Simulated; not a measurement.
# Direct or indirect: ZrSeS sheet (P3m1)

```xyz
3
Lattice="3.7438 0.0000 0.0000 -1.8719 3.2423 0.0000 0.0000 0.0000 29.8454" Properties=species:S:1:pos:R:3 pbc="T T T"
Zr    0.0000    0.0000    9.3317
Se    1.8719    1.0808   10.9686
S     0.0000    2.1615    7.9455
```

Method: PBE, independent particles, without spin-orbit coupling, line width 0.1 eV (Gaussian). The band structure gives a fundamental gap of 0.74 eV. The spectrum of vertical transitions near the edge:

```
E (eV)  absorbance (%), E ∥ xy
  0.30                    0.00
  0.42                    0.00
  0.54                    0.00
  0.66                    0.00
  0.78                    0.00
  0.90                    0.00
  1.02                    0.00
  1.14                    0.17
  1.26                    1.76
  1.38                    3.47
  1.50                    3.96
  1.62                    4.87
  1.74                    9.48
  1.86                   16.56
  1.98                   18.19
  2.10                   13.13
  2.22                    9.46
  2.34                    7.10
  2.46                    5.56
```

Problem. Is the gap direct or indirect, and about where do vertical transitions set in?

Solution. Indirect, by the band path, whose least direct gap is 1.26 eV. The curves fit this: they stay near zero above 0.74 eV and rise only from about 1.3 eV, though a forbidden direct transition would look alike. Lines are broadened by 0.1 eV, which spreads the edge, and phonons, which would give weak absorption from the fundamental gap up, are left out.

Cells made by substitution are models, which may or may not match a known phase.

Wall times of the underlying runs (PBE, ZrSeS, 3 atoms, k-mesh 7×7×1, cutoff 420 eV), all on 4 threads of AMD EPYC 9R45 (Zen 5), shared host:

| run | dense mesh | wall time |
| --- | --- | --- |
| cell relaxation | – | 4 s |
| SCF and bands | – | 2.4 s |
| SCF and optical response | 18×18×1 | 23 s |

[Logs are printed without paths, hosts, clocks, repeated set-up lines and the standing remarks that a program may print on its own settings, such as how far it seeks lower states.]
